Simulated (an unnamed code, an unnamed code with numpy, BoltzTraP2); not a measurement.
# NaI: band edges, effective masses and transport, part 2 of 2

Aim: where do the bands of NaI have their extrema, how heavy are electrons and holes, and what Seebeck coefficient follows?

unnamed code; DFT LDA, scalar-relativistic, plane waves, PAW.

So far. Step 6 (Band mesh and path): The path shows an indirect gap of 2.49 eV (valence top between Γ and X, conduction bottom at Γ). The least direct gap is 2.52 eV. Step 9 (Effective masses): The refined gap is 2.494 eV, 4 meV under the value on the ground-state mesh, which misses an extremum. Spin–orbit coupling is left out, and with these heavy atoms it can move the edges and change the masses.

## (10) Transport from the interpolated bands

Boltzmann transport with one relaxation time: doping only moves the chemical potential, and τ drops out of the Seebeck and Hall coefficients.

This step: DFT LDA, scalar-relativistic, plane waves, PAW (unnamed code with numpy post-processing).

This step gave:

* hole density-of-states mass at 300 K: 3.95 m_e, all valleys
* electron density-of-states mass at 300 K: 0.263 m_e, all valleys; rough where light
* gap used: 2.494 eV

Rigid bands, constant relaxation time; rows that the mesh does not resolve are left out; y agrees with x. Transport, by row, the first 40 of 47 rows:

```tsv
T (K)	doping (cm^-3, + holes)	mu - E_VBM (eV)	S x (uV/K)	S z (uV/K)	sigma/tau x (1/(Ω m s))	sigma/tau z (1/(Ω m s))	kappa_e/tau x (W/(m K s))	kappa_e/tau z (W/(m K s))	S² sigma/tau x (W/(m K² s))	S² sigma/tau z (W/(m K² s))	R_H, B along z (cm³/C)	Lorenz number (1e-8 V²/K²)	conductivity mass (m_e)	minority/majority carriers	mean S with tau ~ 1/DOS (uV/K)
300	-1.00e21	3.463	-14.4	-8.9	6.05e19	4.48e19	4.63e14	3.30e14	1.25e10	3.56e9	-0.00565	2.52	0.51	1.30e-59	17.1
300	-3.00e20	3.014	-20.5	-19	2.37e19	2.05e19	1.73e14	1.49e14	9.99e9	7.40e9	-0.0202	2.42	0.373	1.50e-51	-6.4
300	-1.00e20	2.766	-39.1	-38	9.25e18	8.36e18	6.57e13	5.93e13	1.42e10	1.21e10	-0.062	2.37	0.315	6.70e-47	-19.8
300	-3.00e19	2.618	-80.6	-79.5	3.02e18	2.79e18	2.01e13	1.85e13	1.96e10	1.76e10	-0.208	2.21	0.287	6.80e-44	-50.8
300	-1.00e19	2.547	-143.4	-142.6	1.04e18	9.72e17	6.36e12	5.88e12	2.14e10	1.98e10	-0.624	2.03	0.277	3.30e-42	-105
300	-3.00e18	2.498	-232.5	-232	3.17e17	2.96e17	1.83e12	1.69e12	1.71e10	1.60e10	-2.08	1.91	0.272	7.00e-41	-187.9
300	-1.00e18	2.465	-322.5	-322	1.06e17	9.93e16	5.98e11	5.55e11	1.10e10	1.03e10	-6.25	1.87	0.271	7.70e-40	-275.3
300	-1.00e17	2.403	-518.7	-518.3	1.06e16	9.95e15	5.93e10	5.50e10	2.87e9	2.67e9	-62.5	1.85	0.271	8.50e-38	-470.2
300	1.00e17	0.1961	849.9	843	5.98e14	7.91e15	3.07e9	3.40e10	4.32e8	5.62e9	57.7	1.47	0.928	8.50e-38	830.8
300	1.00e18	0.1365	651.5	644.6	5.98e15	7.91e16	3.07e10	3.40e11	2.54e9	3.29e10	5.77	1.47	0.929	8.50e-40	632.4
300	3.00e18	0.108	556.9	549.9	1.79e16	2.37e17	9.23e10	1.02e12	5.56e9	7.17e10	1.92	1.47	0.929	9.40e-41	537.8
300	1.00e19	0.0765	453.4	446.2	5.97e16	7.90e17	3.08e11	3.41e12	1.23e10	1.57e11	0.576	1.48	0.929	8.40e-42	434.3
300	3.00e19	0.0471	359.4	351.6	1.79e17	2.37e18	9.30e11	1.03e13	2.31e10	2.93e11	0.192	1.49	0.931	8.90e-43	340.2
300	1.00e20	0.0122	258	248.2	5.93e17	7.85e18	3.17e12	3.53e13	3.95e10	4.84e11	0.0571	1.54	0.936	7.00e-44	238.4
300	3.00e20	-0.0274	169.4	155.4	1.78e18	2.31e19	1.01e13	1.14e14	5.10e10	5.58e11	0.0187	1.67	0.951	5.00e-45	147.6
300	1.00e21	-0.1032	85	67.2	6.30e18	7.07e19	4.08e13	4.32e14	4.55e10	3.19e11	0.0053	2.06	1.02	8.00e-47	57.9
600	-1.00e21	3.442	-35.3	-18.2	6.06e19	4.38e19	9.99e14	6.35e14	7.54e10	1.45e10	-0.00569	2.66	0.512	5.70e-30	25.8
600	-3.00e20	3.008	-41.2	-38	2.35e19	2.03e19	3.35e14	2.85e14	3.99e10	2.92e10	-0.0202	2.37	0.377	8.40e-26	-13.7
600	-1.00e20	2.757	-76.3	-74	9.09e18	8.18e18	1.21e14	1.08e14	5.30e10	4.48e10	-0.062	2.22	0.321	3.30e-23	-41.7
600	-3.00e19	2.6	-142.8	-140.7	2.93e18	2.70e18	3.57e13	3.23e13	5.98e10	5.34e10	-0.208	2.02	0.296	2.30e-21	-99.6
600	-1.00e19	2.511	-222.8	-220.9	1.00e18	9.28e17	1.15e13	1.05e13	4.98e10	4.53e10	-0.624	1.91	0.288	3.80e-20	-174.8
600	-3.00e18	2.437	-320.7	-319	3.04e17	2.82e17	3.41e12	3.10e12	3.13e10	2.87e10	-2.08	1.86	0.285	5.30e-19	-270.4
600	-1.00e18	2.377	-413.7	-412	1.02e17	9.43e16	1.13e12	1.03e12	1.74e10	1.60e10	-6.25	1.84	0.284	5.10e-18	-362.5
600	-1.00e17	2.256	-611.3	-609.7	1.02e16	9.45e15	1.13e11	1.03e11	3.81e9	3.51e9	-62.5	1.83	0.283	5.20e-16	-559.8
600	1.00e17	0.4367	926.3	903.9	6.18e14	7.24e15	6.45e9	5.98e10	5.30e8	5.92e9	54.6	1.43	0.997	5.30e-16	890.5
600	1.00e18	0.3176	727.9	705.5	6.18e15	7.24e16	6.45e10	5.98e11	3.28e9	3.61e10	5.46	1.43	0.997	5.30e-18	692.1
600	3.00e18	0.2607	633.3	610.9	1.86e16	2.17e17	1.93e11	1.79e12	7.44e9	8.11e10	1.82	1.43	0.997	5.80e-19	597.4
600	1.00e19	0.1981	529.6	507.1	6.18e16	7.24e17	6.46e11	5.99e12	1.73e10	1.86e11	0.546	1.43	0.997	5.20e-20	493.7
600	3.00e19	0.1404	435.1	412.5	1.86e17	2.17e18	1.94e12	1.80e13	3.51e10	3.69e11	0.182	1.44	0.999	5.70e-21	399.1
600	1.00e20	0.0748	332.1	309	6.20e17	7.18e18	6.56e12	6.08e13	6.84e10	6.86e11	0.0543	1.46	1	4.80e-22	295.5
600	3.00e20	0.0082	239.4	215.2	1.88e18	2.12e19	2.04e13	1.88e14	1.07e11	9.80e11	0.0179	1.53	1.02	4.40e-23	201.4
600	1.00e21	-0.0902	142.9	117.4	6.47e18	6.58e19	7.60e13	6.70e14	1.32e11	9.07e11	0.00525	1.74	1.07	2.00e-24	101.3
900	-3.00e20	2.997	-62.4	-56.7	2.32e19	1.98e19	4.90e14	4.00e14	9.03e10	6.38e10	-0.0203	2.31	0.383	4.20e-17	-22.2
900	-1.00e20	2.74	-109.7	-106	8.86e18	7.92e18	1.69e14	1.47e14	1.07e11	8.90e10	-0.062	2.1	0.33	3.50e-15	-64.4
900	-3.00e19	2.568	-188.5	-185.3	2.84e18	2.58e18	4.98e13	4.40e13	1.01e11	8.86e10	-0.208	1.93	0.307	1.10e-13	-137.8
900	-1.00e19	2.457	-274.4	-271.5	9.65e17	8.84e17	1.63e13	1.45e13	7.27e10	6.51e10	-0.625	1.86	0.3	1.30e-12	-221.1
900	-3.00e18	2.354	-374.9	-372	2.92e17	2.68e17	4.86e12	4.32e12	4.10e10	3.71e10	-2.08	1.83	0.298	1.70e-11	-320.5
900	-1.00e18	2.267	-468.6	-465.8	9.75e16	8.95e16	1.62e12	1.44e12	2.14e10	1.94e10	-6.25	1.82	0.297	1.60e-10	-413.8
900	-1.00e17	2.087	-666.6	-663.8	9.76e15	8.96e15	1.62e11	1.44e11	4.34e9	3.95e9	-62.5	1.82	0.297	1.60e-8	-611.6
900	1.00e17	0.6942	972.6	939.9	6.36e14	6.56e15	1.07e10	7.41e10	6.02e8	5.80e9	52.5	1.35	1.08	1.60e-8	921.9
```

Mean of the diagonal. Table of Seebeck coefficient by p-type doping:

```tsv
p-type doping (cm^-3)	300 K (μV/K)	600 K (μV/K)	900 K (μV/K)
1.0e17	848	919	962
1.0e18	649	720	763
3.0e18	555	626	669
1.0e19	451	522	565
3.0e19	357	428	470
1.0e20	255	324	367
3.0e20	165	231	273
1.0e21	79.1	134	174
```

The density of states has structure finer than the step of the table below, so its rows give means over 0.2 eV, whole bins alone (the curve runs from -1.5 to 3.98 eV). Peaks (eV: height): -1.06: 6.17, -0.58: 6.29.

The density of states by energy, zero at the valence-band maximum; means over each step:

```tsv
energy (eV)	density of states (states/eV/cell)
-1.4	3.92
-1.2	4.36
-1.0	5.99
-0.8	4.62
-0.6	5.45
-0.4	3.05
-0.2	1.78
0.0	0.627
0.2	0
0.4	0
0.6	0
0.8	0
1.0	0
1.2	0
1.4	0
1.6	0
1.8	0
2.0	0
2.2	0
2.4	4.5e-4
2.6	0.0414
2.8	0.0870
3.0	0.134
3.2	0.191
3.4	0.262
3.6	0.958
3.8	1.39
```

Settings: bands on 16×16×16 points, 2110 star functions (5 a point), sums on 105×105×144; no shift of the gap.

The thermal density-of-states mass of electrons, 0.26 mₑ, agrees with 0.26 mₑ from the curvature and the valley count.

## (11) BoltzTraP2

BoltzTraP2 reads the same dense bands, as an independent check.

This step: DFT LDA, scalar-relativistic, plane waves, PAW; rigid bands, constant relaxation time (BoltzTraP2 26.3.1).

Command:

```sh
$ btp2 -vv -n 2 interpolate -m 5 -e -0.12 -E 0.12 boltztrap.boltztrap
$ btp2 -vv -n 2 integrate interpolation.bt2 300:1000:300
```

The job ended after 4.1 s (2 threads of Intel Xeon 6975P-C (Granite Rapids), shared host; peak memory 1.1 GiB; 5.2 s of CPU time).

Resolved: 1.6 or more steps of the interpolation mesh to the thermal or Fermi wavevector, and some 400 points in the thermal shell; interpolated between the rows of .condtens and .halltens to the stated doping; y agrees with x. Transport, by row:

```tsv
T (K)	doping (cm^-3, + holes)	mu - E_VBM (eV)	S x (uV/K)	S z (uV/K)	sigma/tau x (1/(Ω m s))	sigma/tau z (1/(Ω m s))	kappa_e/tau x (W/(m K s))	kappa_e/tau z (W/(m K s))	R_H xyz, B along z (cm³/C)	resolved by the mesh
300	-1.00e21	3.463	-15.4	-8.9	6.08e19	4.49e19	4.60e14	3.30e14	-0.00561	yes
300	-3.00e20	3.014	-21.8	-19.5	2.36e19	2.06e19	1.74e14	1.49e14	-0.0203	yes
300	-1.00e20	2.766	-39.1	-38.3	9.31e18	8.40e18	6.53e13	5.92e13	-0.0616	yes
300	-3.00e19	2.619	-82	-81.3	3.02e18	2.81e18	2.00e13	1.85e13	-0.207	no
300	-1.00e19	2.547	-143.6	-141.7	1.02e18	9.61e17	6.44e12	5.97e12	-0.64	no
300	-1.00e18	2.464	-317.4	-320.8	1.05e17	9.77e16	6.11e11	5.51e11	-6.32	no
300	1.00e18	0.1368	650.6	643	5.97e15	7.95e16	3.08e10	3.43e11	5.77	yes
300	1.00e19	0.0768	452.6	444.7	5.96e16	7.95e17	3.10e11	3.45e12	0.576	yes
300	3.00e19	0.0473	358.7	350.3	1.78e17	2.38e18	9.34e11	1.04e13	0.192	yes
300	1.00e20	0.0124	257.5	247.2	5.92e17	7.88e18	3.18e12	3.56e13	0.0571	yes
300	3.00e20	-0.0273	169.1	154.8	1.78e18	2.31e19	1.01e13	1.14e14	0.0187	yes
300	1.00e21	-0.1033	85.1	67	6.28e18	7.05e19	4.08e13	4.32e14	0.00528	yes
600	-1.00e21	3.442	-35.3	-18.4	6.07e19	4.39e19	1.00e15	6.35e14	-0.00568	yes
600	-3.00e20	3.008	-41.2	-38.4	2.35e19	2.03e19	3.36e14	2.85e14	-0.0202	yes
600	-1.00e20	2.757	-76.4	-73.7	9.10e18	8.20e18	1.21e14	1.08e14	-0.0619	yes
600	-3.00e19	2.6	-143.5	-141	2.93e18	2.71e18	3.56e13	3.23e13	-0.208	yes
600	-1.00e19	2.511	-223.3	-221.1	9.96e17	9.27e17	1.16e13	1.06e13	-0.629	yes
600	-1.00e18	2.376	-413.3	-411.9	1.01e17	9.39e16	1.14e12	1.03e12	-6.31	yes
600	1.00e18	0.3178	727.6	704.9	6.17e15	7.25e16	6.38e10	6.00e11	5.46	yes
600	1.00e19	0.1983	529.4	506.6	6.17e16	7.25e17	6.45e11	6.01e12	0.546	yes
600	3.00e19	0.1405	435	412	1.85e17	2.17e18	1.94e12	1.81e13	0.182	yes
600	1.00e20	0.0749	331.9	308.5	6.19e17	7.19e18	6.57e12	6.10e13	0.0543	yes
600	3.00e20	0.0084	239.3	214.8	1.87e18	2.12e19	2.04e13	1.88e14	0.0179	yes
600	1.00e21	-0.0903	143	117.3	6.46e18	6.57e19	7.60e13	6.71e14	0.00525	yes
900	-1.00e21	3.414	-56.3	-28.1	6.05e19	4.24e19	1.56e15	9.03e14	-0.00574	yes
900	-3.00e20	2.997	-62.4	-56.9	2.32e19	1.98e19	4.90e14	4.00e14	-0.0203	yes
900	-1.00e20	2.74	-109.8	-105.8	8.87e18	7.94e18	1.69e14	1.47e14	-0.0619	yes
900	-3.00e19	2.568	-189	-185.3	2.83e18	2.59e18	4.97e13	4.40e13	-0.208	yes
900	-1.00e19	2.457	-274.9	-271.5	9.62e17	8.85e17	1.63e13	1.45e13	-0.627	yes
900	-1.00e18	2.267	-468.9	-465.8	9.71e16	8.95e16	1.62e12	1.44e12	-6.28	yes
900	1.00e18	0.5157	773.7	741.1	6.35e15	6.57e16	1.04e11	7.43e11	5.26	yes
900	1.00e19	0.3367	575.7	542.8	6.35e16	6.56e17	1.06e12	7.44e12	0.525	yes
900	3.00e19	0.2507	481.2	448.1	1.91e17	1.96e18	3.21e12	2.23e13	0.175	yes
900	1.00e20	0.1543	377.9	344.6	6.37e17	6.51e18	1.08e13	7.48e13	0.0524	yes
900	3.00e20	0.0604	284.6	250.5	1.92e18	1.92e19	3.32e13	2.27e14	0.0173	yes
900	1.00e21	-0.0641	186.1	150	6.51e18	5.98e19	1.21e14	7.66e14	0.0051	yes
```

Where its mesh resolves the carriers it lies within 2 µV/K of the own sums, in the mean over directions.

## (12) What came out

| Quantity | Value |
| --- | --- |
| gap | 2.494 eV, indirect |
| valence-band maximum | Γ–X at 0.27 |
| conduction-band minimum | Γ |
| electron masses (mₑ) | 0.254, 0.254, 0.267 |
| hole masses (mₑ) | 0.349, 2.76, 3.82 |
| hole valleys | 4 |
| Seebeck coefficient at 300 K, n-type 1e19 cm⁻³ (x, y, z) | -143, -143, -143 µV/K |
| Seebeck coefficient at 300 K, p-type 1e19 cm⁻³ (x, y, z) | 453, 453, 446 µV/K |

What this shows: NaI has an indirect gap of 2.49 eV at this level, from Γ–X at 0.27 to Γ, with conductivity masses of 0.26 mₑ (from the curvature) for electrons and 0.86 mₑ for holes. The conduction valley is nearly isotropic. At 1e20 cm⁻³ and 300 K the power factor over τ is larger for holes, by a factor of 14; equal relaxation times are assumed, which favours heavy bands. BoltzTraP2 and the finer own interpolation differ by 0 µV/K in the median over 32 shared points, 1 at most. Between 1e17 and 1e18 cm⁻³ the Seebeck coefficient of holes falls by 198 µV/K, the (k/e) ln 10 = 198 µV/K a decade of a non-degenerate gas. At 300 K and 1e18 cm⁻³ the holes give a Lorenz number of 1.47e-8 V²/K², against 1.86e-8 for one parabolic band: bands that are flat along one direction or narrow against kT pull it down (1.49e-8 in two dimensions). Semilocal functionals usually give gaps that are too small, and light masses that are too light along with them. Spin–orbit coupling is left out, which can shift and split bands of the heavier elements. A zone-centre mode is imaginary: this structure is unstable and would distort.

[Launcher and loader lines and one remark on files are left out of these logs.]

[Logs are printed without paths, hosts, clocks, repeated set-up lines and the standing remarks that a program may print on its own settings, such as how far it seeks lower states.]

[Hosts, paths, dates, database ids (printed as entryN), source tags and the programs' standing remarks are cut or masked in the printed files.]
